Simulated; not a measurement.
# CrCuO2: optical spectrum from first principles

What colour and refractive index does CrCuO2 have at this level of theory?

Calculated with an electronic-structure code; DFT, PBE, plane-wave PAW, default files, scalar-relativistic, independent-particle optical response without local fields.

### Step 1. Set-up

The structure is trigonal, space group R-3m (No. 166). Conventional cell: a = 2.973 Å, b = 2.973 Å, c = 17.100 Å, α = 90.00°, β = 90.00°, γ = 120.00°. Cu has 2 O at 1.85 Å nearest. Nearest to Cr lie 6 O at 1.99 Å. Nearest to O lie 1 Cu at 1.85 Å and 3 Cr at 1.99 Å. Farther neighbours and most contacts between anions are not listed.

### Step 2. Spectrum

The spectrum is a sum over vertical transitions between filled and empty bands at the fixed density, so many empty bands are needed.

Contents of input.yaml:

```yaml
crystal:
  lattice:
    - [1.4867, 0.8583466452, 5.7]
    - [-1.4867, 0.8583466452, 5.7]
    - [0.0, -1.7166932904, 5.7]
  atoms:
    - { symbol: Cu, position: [0.0, 0.0, 0.0], spin: 0.6 }
    - { symbol: Cr, position: [0.5, 0.5, 0.5], spin: 3.0 }
    - { symbol: O, position: [0.89208, 0.89208, 0.89208] }
    - { symbol: O, position: [0.10792, 0.10792, 0.10792] }
magnetization:
  spin_polarized: true
kpoints:
  mp_grid: { grid: [9, 9, 9] }
scf:
  occupations: { method: fermi_dirac, width: 0.05 }
hamiltonian:
  xc: pbe
  pseudopotentials: { kind: paw }
output:
  optics:
    e_range: [0, 20]
    de: 0.05
    sigma: 0.15
    nscf_kmesh: { grid: [10, 10, 10] }
    bands: { spectra_wanted_up_to: 20 }
```

Run with:

```bash
dft run input.yaml --threads 4 --pin off --max-ram 8192MiB --backend cpu --events-out ev --progress --plain --runs-dir out
```

Numbers of over 12 decimals in the logs are rounded to 6 here.

What it wrote:

```text
basis.fft_grid_basis auto: the FFT boxes are laid along the combinations [[1, 0, -1], [0, 1, -1], [0, 0, 1]] of the cell's own vectors, 2.973, 2.973 and 5.953 Å long. The dense box has 20×20×40 points. Along the cell's own vectors, as sized, it would have 40×40×40, 4.00 times as many. Of the 12 symmetry operations that the crystal satisfies within crystal.symmetry.tolerance (time reversal apart; of a slab, those that [...]
Engine: dft, x86_64-unknown-linux-gnu
Pseudopotentials: kind: paw
Pseudopotential: Cu, paw, valence charge 19, recommended cutoff 420 eV (normal), Cu.paw
Pseudopotential: Cr, paw, valence charge 14, recommended cutoff 420 eV (normal), Cr.paw
Pseudopotential: O, paw, valence charge 6, recommended cutoff 420 eV (normal), O.paw
Functional definition: PBE
  parameter kappa = 0.804
  parameter beta = 0.066725
  exchange = pbe_x(kappa = kappa, mu = beta*pi^2/3)
  correlation = pbe_c(beta = beta)
Crystal: 4 atoms, lattice volume = 43.643 Å³
Basis set: ecut = 420 eV, 817 PW (Γ), FFT grids on a1−a3, a2−a3, a3
Bands: 30, of which v1, the nominal top of the filled ones, is band 23 counted from 1 (22 counted from 0)
Symmetry: 12 space group operations
Space group: R-3m (ITA 166), of the structure as read, at distance tolerance 3.5e-5 Å
Magnetic group: BNS 166.97 (UNI 1327), of the structure as read, at distance tolerance 3.5e-5 Å
k-points: 85 of 729
Non-local potential: Cu, projectors of the file, l = 0: 3, l = 1: 2, l = 2: 3, l = 3: 1
Non-local potential: Cr, projectors of the file, l = 0: 3, l = 1: 2, l = 2: 3, l = 3: 1
Non-local potential: O, projectors of the file, l = 0: 2, l = 1: 2, l = 2: 1
PAW form: soft (Blöchl's): semilocal exchange-correlation on the pseudo side does not see the compensation charge
PAW one-centre angular grid: Cu, 590 points (default); XC on 64 Gauss nodes
PAW one-centre angular grid: Cr, 590 points (default); XC on 64 Gauss nodes
PAW one-centre angular grid: O, 110 points (default); XC on 64 Gauss nodes
Initial density: superposition of atomic densities (chi_scale 0.1, normalization cell, long waves kept (reshape's long-wave potential 0.32 eV rms))
Starting moments: Σ|m| = 3.6 μB on 2 of 4 sites
Initial wavefunctions: pseudopotential atomic-orbital guess
Functional: x = pbe(κ = 0.804, μ = 0.219515), c = pbe(β = 0.066725)
iter 1 solved again at ethr=2.37e-3 eV; its pass at ethr=3.10e-3 eV (dr2=1.06e0 eV) is discarded
SCF iter   1: F=—  HF=-11138.529153 eV  |F-HF|=—  |Δ(HF+E_count)|=         —  Δρ=4.23e-2 (↑4.23e-2 ↓4.06e-2)  dr2=1.07e0  dr2_m=3.56e-1  M=3.000 μB ∫|m|=3.162 μB  β_m=0.30  ethr=2.37e-3  ⟨swp⟩=1.0  Hψ=23573  notcnv=0
Mixer restart at iter 1: flushing history
preconditioner: auto → none  [insulator: Δε(μ)=0.601 eV  Ē_g=11.369 eV  σ=0.050 eV  W_gap=0.99  n_scr=16 (ndim 8)  ℏωp=30.3 eV  f_vac=0.000  D(μ)=0.00/eV (n_scr^D=0)  ε∞_Penn≈8.1]
SCF iter   2: F=—  HF=-11138.477085 eV  |F-HF|=—  |Δ(HF+E_count)|=   5.21e-2  Δρ=4.38e-2 (↑4.38e-2 ↓2.93e-2)  dr2=5.62e-1  dr2_m=2.50e-1  M=3.000 μB ∫|m|=3.181 μB  β_m=0.34  ethr=2.37e-3  ⟨swp⟩=2.8  Hψ=7886  notcnv=0  defer=9
SCF iter   3: F=—  HF=-11138.501817 eV  |F-HF|=—  |Δ(HF+E_count)|=   2.47e-2  Δρ=2.45e-2 (↑2.45e-2 ↓2.20e-2)  dr2=3.38e-1  dr2_m=1.03e-1  M=3.000 μB ∫|m|=3.135 μB  β_m=0.31  ethr=1.25e-3  ⟨swp⟩=2.0  Hψ=8733  notcnv=0  defer=283
SCF iter   4: F=—  HF=-11138.495439 eV  |F-HF|=—  |Δ(HF+E_count)|=   6.38e-3  Δρ=8.59e-3 (↑6.47e-3 ↓8.59e-3)  dr2=3.35e-2  dr2_m=9.05e-3  M=3.000 μB ∫|m|=3.094 μB  β_m=0.32  ethr=7.51e-4  ⟨swp⟩=2.0  Hψ=8466  notcnv=0  defer=295
SCF iter   5: F=—  HF=-11138.502829 eV  |F-HF|=—  |Δ(HF+E_count)|=   7.39e-3  Δρ=3.69e-3 (↑1.91e-3 ↓3.69e-3)  dr2=2.28e-3  dr2_m=2.59e-3  M=3.000 μB ∫|m|=3.073 μB  β_m=0.53  ethr=7.45e-5  ⟨swp⟩=2.3  Hψ=9158  notcnv=0  defer=295
SCF iter   6: F=—  HF=-11138.503060 eV  |F-HF|=—  |Δ(HF+E_count)|=   2.32e-4  Δρ=1.96e-3 (↑1.96e-3 ↓1.48e-3)  dr2=2.56e-3  dr2_m=5.53e-4  M=3.000 μB ∫|m|=3.058 μB  β_m=0.50  ethr=5.07e-6  ⟨swp⟩=2.0  Hψ=8360  notcnv=0  defer=295
SCF iter   7: F=—  HF=-11138.502769 eV  |F-HF|=—  |Δ(HF+E_count)|=   2.91e-4  Δρ=7.26e-4 (↑7.26e-4 ↓4.44e-4)  dr2=6.33e-5  dr2_m=1.26e-4  M=3.000 μB ∫|m|=3.051 μB  β_m=0.70  ethr=5.07e-6  ⟨swp⟩=2.1  Hψ=6990  notcnv=0  defer=295
SCF iter   8: F=—  HF=-11138.502839 eV  |F-HF|=—  |Δ(HF+E_count)|=   7.01e-5  Δρ=2.79e-4 (↑2.79e-4 ↓1.77e-4)  dr2=1.55e-5  dr2_m=1.69e-5  M=3.000 μB ∫|m|=3.048 μB  β_m=0.75  ethr=1.41e-7  ⟨swp⟩=2.0  Hψ=7355  notcnv=0  defer=295
SCF iter   9: F=—  HF=-11138.502841 eV  |F-HF|=—  |Δ(HF+E_count)|=   1.84e-6  Δρ=4.12e-5 (↑2.86e-5 ↓4.12e-5)  dr2=4.29e-7  dr2_m=4.06e-7  M=3.000 μB ∫|m|=3.048 μB  β_m=0.84  ethr=3.45e-8  ⟨swp⟩=2.3  Hψ=7242  notcnv=0  defer=295
SCF iter  10: F=—  HF=-11138.502841 eV  |F-HF|=—  |Δ(HF+E_count)|=   4.12e-8  Δρ=1.86e-5 (↑1.86e-5 ↓9.05e-6)  dr2=2.16e-7  dr2_m=2.38e-8  M=3.000 μB ∫|m|=3.048 μB  β_m=0.76  ethr=9.54e-10  ⟨swp⟩=2.0  Hψ=8755  notcnv=0  defer=295
SCF iter  11: F=—  HF=-11138.502841 eV  |F-HF|=—  |Δ(HF+E_count)|=   9.29e-8  Δρ=1.74e-6 (↑1.56e-6 ↓1.74e-6)  dr2=1.43e-9  dr2_m=5.16e-10  M=3.000 μB ∫|m|=3.048 μB  β_m=0.79  ethr=4.79e-10  ⟨swp⟩=2.0  Hψ=8483  notcnv=0  defer=295
SCF iter  12: F=—  HF=-11138.502841 eV  |F-HF|=—  |Δ(HF+E_count)|=  2.15e-10  Δρ=6.45e-7 (↑6.45e-7 ↓2.59e-7)  dr2=2.05e-10  dr2_m=3.72e-11  M=3.000 μB ∫|m|=3.048 μB  β_m=0.80  ethr=3.18e-12  ⟨swp⟩=2.1  Hψ=8247  notcnv=0  defer=295
SCF iter  13: F=—  HF=-11138.502841 eV  |F-HF|=—  |Δ(HF+E_count)|=  5.46e-12  Δρ=3.04e-7 (↑2.72e-7 ↓3.04e-7)  dr2=1.05e-10  dr2_m=7.96e-12  M=3.000 μB ∫|m|=3.048 μB  β_m=0.69  ethr=1.00e-12  ⟨swp⟩=2.0  Hψ=7016  notcnv=0  defer=295
SCF iter  14: F=—  HF=-11138.502841 eV  |F-HF|=—  |Δ(HF+E_count)|=  1.09e-11  Δρ=2.89e-7 (↑2.63e-7 ↓2.89e-7)  dr2=7.89e-11  dr2_m=2.07e-12  M=3.000 μB ∫|m|=3.048 μB  β_m=0.52  ethr=1.00e-12  ⟨swp⟩=1.4  Hψ=5203  notcnv=0  defer=295
SCF iter  15: F=-11138.502841 eV  HF=-11138.502841 eV  |F-HF|=1.82e-12  |Δ(HF+E_count)|=  1.09e-11  Δρ=8.83e-8 (↑3.85e-8 ↓8.83e-8)  dr2=4.60e-12  dr2_m=5.65e-13  M=3.000 μB ∫|m|=3.048 μB  ethr=1.00e-12  ⟨swp⟩=6.2  Hψ=15465  notcnv=0
SCF 1 converged in 15 iterations: F = -11138.502841 eV  dr2 = 4.60e-12
  greatest PAW one-centre occupation: 1.000 electrons in one spin orbital (limit 2), on the Cu atom at site 0 (counted from 0), in its partial waves of l = 0
NSCF: frozen V_eff on 116 k-points
output.optics: what the bands over the 52 summed would add to eps1, eps2 and the energy-loss function is held between a lower and an upper bound (6 Lanczos steps). eps1, eps2 and their loss function (loss_summed_bands) are given on every row as the summed bands alone make them. Along an axis, on a row where the two bounds hold the loss function to about 1 % of the greater of itself and 0.5 % of |1/eps|, its cell (loss_completed) is given, with the completed eps1 and eps2 that it is formed of (a cell that is left empty reads nan in the table and null in the record). The two bounds hold it so along every axis on all 401 rows up to 20.000 eV. [rest of the remark cut]
SCF converged after 15 iterations
Magnetization: 3.0000 μB (24.0000 up, 21.0000 down)
Absolute magnetization: 3.0526 μB (∫|ρ↑−ρ↓|, with the PAW one-centre terms)
Spin contamination: 0.0203 ħ² per cell (⟨S²⟩ above its minimum at these occupations)
Per-site moments (μB) at R_I (Å): [(0.010208, 0.761241), (2.399395, 0.820470), (0.00756436, 0.761241), (0.00756436, 0.761241)]
Free energy (F): -11138.502841 eV
Harris-Foulkes:  -11138.502841 eV  (|F-HF|=1.82e-12)
Internal energy: -11138.502840 eV  (E = F + TS)
E sigma→0 (E₀):  -11138.502841 eV
Entropy (-TS):   -0.000001 eV (-0.000 meV/atom)
Fermi energy:    12.462501 eV
--- Per-component energies (eV) ---
  E_band       = -669.280775
  E_kinetic    = 990.598377
  E_local      = -6901.261398  (includes V_loc(G=0)·N_el)
  E_nonlocal   = 571.880476
  E_hartree    = 2958.205514
  E_xc         = -374.071256
  E_vxc        = -478.383552  (∫ρ·V_xc dr)
  E_paw        = -3178.449614  (= ΣΔE_a)
  E_vpaw       = -768.531182  (= ΣTr[D̂ρ^β])
  E_aug_tail   = 0.005541  (compensation charges beyond the density's cutoff)
  E_ewald      = -5205.410481
  E_smearing   = -0.000001  (= −TS)
  E_closure    = -0.000000  (closes the sum)
  Σ components = -11138.502841   (vs F -11138.502841, Δ=0.00e0)
--- Band table (eV; the first three rows and the last of 170) ---
  k-point 0 ↑: bands = [... 19 lower, 9.9653, 9.9653, 10.7274, 10.7274, 11.0770, 14.0050, 14.8116, 14.8116, ... 3 higher]
  k-point 1 ↑: bands = [... 19 lower, 9.9514, 9.9815, 10.8716, 10.9949, 11.1277, 14.1494, 14.5238, 14.7411, ... 3 higher]
  k-point 2 ↑: bands = [... 19 lower, 9.9905, 10.0511, 10.9773, 11.3154, 11.3738, 13.9812, 14.5440, 14.6080, ... 3 higher]
  k-point 84 ↓: bands = [... 19 lower, 10.5924, 10.6743, 13.6967, 13.9472, 14.5745, 14.7783, 15.8797, 16.1070, ... 3 higher]
```

The job ended after 2.6 min (4 threads of Intel Xeon at 2.50GHz (Skylake/Cascade Lake), shared host; peak memory 2.5 GiB; 9.2 min of CPU time).

In the SCF lines HF is the Harris–Foulkes energy and dr2 the Hartree energy of the density residual, in eV; the loop may stop once dr2 is under the threshold and the program's other checks hold. Hψ counts applications of the Hamiltonian.

Read-outs, printed or worked out from the files:

| Quantity | Value |
| --- | --- |
| magnetization | 3.000 μB |
| absolute magnetization | 3.053 μB |
| site moments | 0.01021, 2.399, 0.007564, 0.007564 μB |
| electronic dielectric constant ε∞, mean over x, y and z (by symmetry where fewer were run) | 9.017 |
| absorption onset, first axis (α over 10⁴ cm⁻¹, or the direct gap if that lies higher) | 1.352 eV |
| main peak of Im epsilon, first axis | 3.373 eV |
| photocurrent from vertical transitions in a film 500 nm thick on a perfect mirror (two passes), AM1.5G, no front reflection, all carriers collected | 33.79 mA/cm² |
| least direct gap on the mesh | 1.276 eV |
| bands summed | 52 |
| spectra valid up to | 34.18 eV |
| program's estimate of the k-sum error in Im epsilon | 0.16 % |
| electrons in the f-sum | 19.84 |

The Im ε has structure finer than the step of the table below, so its rows give means over 0.5 eV, whole bins alone (the curve runs from 0 to 20 eV). Peaks (eV: height): E ∥ x or y 3.35: 11.6, 5.50: 6.13, 6.95: 6.35; E ∥ z 2.00: 5.73, 3.35: 8.23, 4.15: 8.00, 5.40: 8.05, 6.95: 5.83.

The Im ε by photon energy; means over each step:

| photon energy (eV) | E ∥ x or y | E ∥ z |
| --- | --- | --- |
| 0.5 | 0 | 0 |
| 1.0 | 0.0317 | 0.131 |
| 1.5 | 1.01 | 3.03 |
| 2.0 | 6.14 | 5.32 |
| 2.5 | 8.43 | 3.71 |
| 3.0 | 9.41 | 5.41 |
| 3.5 | 10.5 | 7.29 |
| 4.0 | 9.43 | 6.75 |
| 4.5 | 4.99 | 4.19 |
| 5.0 | 3.85 | 3.31 |
| 5.5 | 5.65 | 7.17 |
| 6.0 | 4.69 | 4.17 |
| 6.5 | 4.56 | 3.99 |
| 7.0 | 5.67 | 5.43 |
| 7.5 | 3.86 | 5.06 |
| 8.0 | 4.34 | 5.24 |
| 8.5 | 3.24 | 4.39 |
| 9.0 | 2.52 | 3.17 |
| 9.5 | 1.75 | 2.18 |
| 10.0 | 1.48 | 1.99 |
| 10.5 | 1.45 | 2.13 |
| 11.0 | 1.33 | 2.56 |
| 11.5 | 1.18 | 2.14 |
| 12.0 | 1.22 | 1.91 |
| 12.5 | 1.43 | 1.71 |
| 13.0 | 1.48 | 1.80 |
| 13.5 | 1.45 | 2.05 |
| 14.0 | 1.49 | 1.74 |
| 14.5 | 1.91 | 1.52 |
| 15.0 | 1.98 | 1.32 |
| 15.5 | 1.53 | 1.29 |
| 16.0 | 1.49 | 1.31 |
| 16.5 | 1.51 | 1.31 |
| 17.0 | 1.45 | 1.26 |
| 17.5 | 1.40 | 1.15 |
| 18.0 | 1.43 | 1.07 |
| 18.5 | 1.52 | 1.23 |
| 19.0 | 1.70 | 1.40 |
| 19.5 | 1.63 | 1.25 |

Re ε against photon energy:

```csv
photon energy (eV),E ∥ x or y,E ∥ z
0,9.35,8.35
1,10.4,9.58
2,14.8,8.29
3,7.79,9.17
4,1.92,5.20
5,2.45,5.49
6,1.61,1.67
7,0.321,2.28
8,0.0745,0.495
9,-0.465,-0.605
10,0.175,0.544
11,0.610,0.523
12,1.18,0.493
13,1.17,1.00
14,1.39,0.428
15,0.776,0.507
16,0.927,0.755
17,0.824,0.678
18,0.945,0.845
19,0.944,0.873
20,0.469,0.685
```

Values under 1 per cm are given as 1. Absorption coefficient against photon energy:

| photon energy (eV) | E ∥ x or y (1/cm) | E ∥ z (1/cm) |
| --- | --- | --- |
| 0.00 | 1 | 1 |
| 1.00 | 29.2 | 128 |
| 2.00 | 1.6e5 | 1.9e5 |
| 3.00 | 4.3e5 | 2.5e5 |
| 4.00 | 8.3e5 | 5.2e5 |
| 5.00 | 5.1e5 | 2.7e5 |
| 6.00 | 7.8e5 | 7.0e5 |
| 7.00 | 1.2e6 | 1.0e6 |
| 8.00 | 1.2e6 | 1.2e6 |
| 9.00 | 1.1e6 | 1.3e6 |
| 10.00 | 8.3e5 | 8.9e5 |
| 11.00 | 7.3e5 | 1.2e6 |
| 12.00 | 6.1e5 | 1.0e6 |
| 13.00 | 7.9e5 | 9.5e5 |
| 14.00 | 8.1e5 | 1.2e6 |
| 15.00 | 1.3e6 | 1.0e6 |
| 16.00 | 1.0e6 | 1.0e6 |
| 17.00 | 1.1e6 | 1.1e6 |
| 18.00 | 1.1e6 | 9.1e5 |
| 19.00 | 1.4e6 | 1.2e6 |
| 20.00 | 1.5e6 | 1.2e6 |

The loss function −Im 1/ε at q → 0 has structure finer than the step of the table below, so its rows give means over 0.5 eV, whole bins alone (the curve runs from 0 to 20 eV). Peaks (eV: height): E ∥ x or y 4.65: 0.253, 10.20: 0.697, 15.45: 0.534; E ∥ z 4.55: 0.247, 6.00: 0.215, 9.70: 0.496, 12.50: 0.525, 15.00: 0.666, 19.50: 0.641.

Loss function −Im 1/ε at q → 0 against energy loss; means over each step:

```csv
energy loss (eV),E ∥ x or y,E ∥ z
0.5,0,0
1.0,2.6e-4,0.00112
1.5,0.00598,0.0234
2.0,0.0258,0.0558
2.5,0.0497,0.0582
3.0,0.0616,0.0492
3.5,0.0822,0.0935
4.0,0.101,0.102
4.5,0.205,0.196
5.0,0.185,0.0839
5.5,0.149,0.120
6.0,0.192,0.202
6.5,0.186,0.156
7.0,0.172,0.153
7.5,0.255,0.173
8.0,0.229,0.188
8.5,0.295,0.227
9.0,0.383,0.308
9.5,0.555,0.455
10.0,0.665,0.468
10.5,0.614,0.387
11.0,0.625,0.370
11.5,0.571,0.448
12.0,0.435,0.492
12.5,0.401,0.518
13.0,0.412,0.438
13.5,0.408,0.453
14.0,0.362,0.547
14.5,0.331,0.606
15.0,0.436,0.656
15.5,0.524,0.605
16.0,0.489,0.580
16.5,0.486,0.581
17.0,0.517,0.614
17.5,0.505,0.624
18.0,0.483,0.572
18.5,0.471,0.496
19.0,0.460,0.524
19.5,0.548,0.619
```

The reflectivity at normal incidence has structure finer than the step of the table below, so its rows give means over 0.5 eV, whole bins alone (the curve runs from 0 to 20 eV). Peaks (eV: height): E ∥ x or y 4.20: 41.4, 5.55: 28.7, 7.10: 34.0, 8.40: 34.2, 14.95: 13.1, 19.30: 12.7; E ∥ z 1.75: 30.2, 3.30: 32.7, 4.25: 33.5, 5.50: 33.0, 7.05: 27.4, 8.50: 31.6, 11.05: 18.4.

Table of reflectivity at normal incidence by photon energy; means over each step:

```csv
photon energy (eV),E ∥ x or y (%),E ∥ z (%)
0.5,26.2,24.1
1.0,27.8,26.5
1.5,31.4,29.9
2.0,36.4,28.7
2.5,34.9,24.3
3.0,35.3,29.5
3.5,37.7,30.3
4.0,38.8,29.2
4.5,31.4,22.1
5.0,19.7,20.2
5.5,27.1,31.5
6.0,24.5,22.0
6.5,23.2,20.0
7.0,31.5,26.1
7.5,25.6,25.3
8.0,28.6,29.3
8.5,32.4,31.0
9.0,27.3,29.6
9.5,24.3,21.9
10.0,15.4,14.8
10.5,11.4,12.8
11.0,9.57,17.7
11.5,6.95,16.3
12.0,5.92,14.4
12.5,7.24,12.2
13.0,7.69,10.9
13.5,7.42,14.8
14.0,7.44,14.1
14.5,10.2,12.3
15.0,12.8,10.3
15.5,9.96,8.53
16.0,8.74,8.32
16.5,8.91,8.42
17.0,8.77,8.34
17.5,8.11,7.30
18.0,8.06,5.90
18.5,8.78,6.51
19.0,10.5,8.41
19.5,12.0,8.35
```

From ε follow the optical constants at some laser and lamp lines:

```
wavelength (nm)  n xy   k xy  R (%) xy  1/α xy   n z    k z  R (%) z   1/α z
           1064  3.31  0.011      28.8  7.4 µm  3.25  0.048     28.1  1.8 µm
            633  3.93  0.709      36.6   71 nm  3.09  0.919     29.6   55 nm
            532  3.42  1.257      35.2   34 nm  2.69  0.794     24.5   53 nm
            450  3.32  1.418      35.8   25 nm  2.93  0.593     25.8   60 nm
            405  3.16  1.435      34.7   22 nm  3.16  0.932     30.5   35 nm
            365  2.98  1.939      39.2   15 nm  2.81  1.456     32.4   20 nm
            248  1.86  0.998      18.9   20 nm  2.40  0.537     19.0   37 nm
```

Rows near the edge hang on the gap, which this functional as a rule makes too small, and phonon-assisted absorption is left out.

In reflection the computed colour is grey: x = 0.320, y = 0.329, luminous reflectivity 33 %.

The f-sum over the summed bands holds 19.8 of the cell's 45 electrons outside the frozen cores. Up to 20 eV the strength has a mean oscillator energy of 6.0 eV, well above the main peak, so higher transitions carry much of it.

### Step 3. What came out

| Item | Value |
| --- | --- |
| electronic dielectric constant ε∞, mean over x, y and z (by symmetry where fewer were run) (independent particles) | 9.02 |
| absorption onset, first axis (α over 10⁴ cm⁻¹, or the direct gap if that lies higher) | 1.35 eV |
| main peak of Im epsilon, first axis | 3.37 eV |
| photocurrent from vertical transitions in a film 500 nm thick on a perfect mirror (two passes), AM1.5G, no front reflection, all carriers collected | 33.8 mA/cm² |

**Reading.** At this level (PBE, independent particles) CrCuO2 has a mean ε∞ = 9.02 and n = 3.15 at 1550 nm (E ∥ x); absorption sets in near 1.4 eV, and Im ε peaks at 3.4 eV (E ∥ x). The absorption coefficient passes 10⁴ cm⁻¹ at 1.35 eV, in the infrared, so it absorbs across the visible. Distinct maxima of Im ε, read by a parabola through the highest points, lie at 2.24 eV (9.0), 2.79 eV (9.5), 3.37 eV (12) and 4.01 eV (10) for E ∥ x or y. The static values by axis are 9.35 (xy), 8.35 (z). The f-sum over the summed bands holds 19.8 of the cell's 45 electrons outside the frozen cores. Up to 20 eV the strength has a mean oscillator energy of 6.0 eV, well above the main peak, so higher transitions carry much of it. In reflection the computed colour is grey: x = 0.320, y = 0.329, luminous reflectivity 33 %. Excitons and phonon-assisted transitions are missing, and so are local fields; PBE gaps are as a rule too small, which pulls the onset down and ε∞ up. In the base run ε includes the program's bounded estimate of what the bands above those summed add. The magnetic state comes from one start and need not be the lowest.

[Logs are printed without paths, hosts, clocks, repeated set-up lines and the standing remarks that a program may print on its own settings, such as how far it seeks lower states.]

[Hosts, paths, dates, database ids (printed as entryN), source tags and the programs' standing remarks are cut or masked in the printed files.]
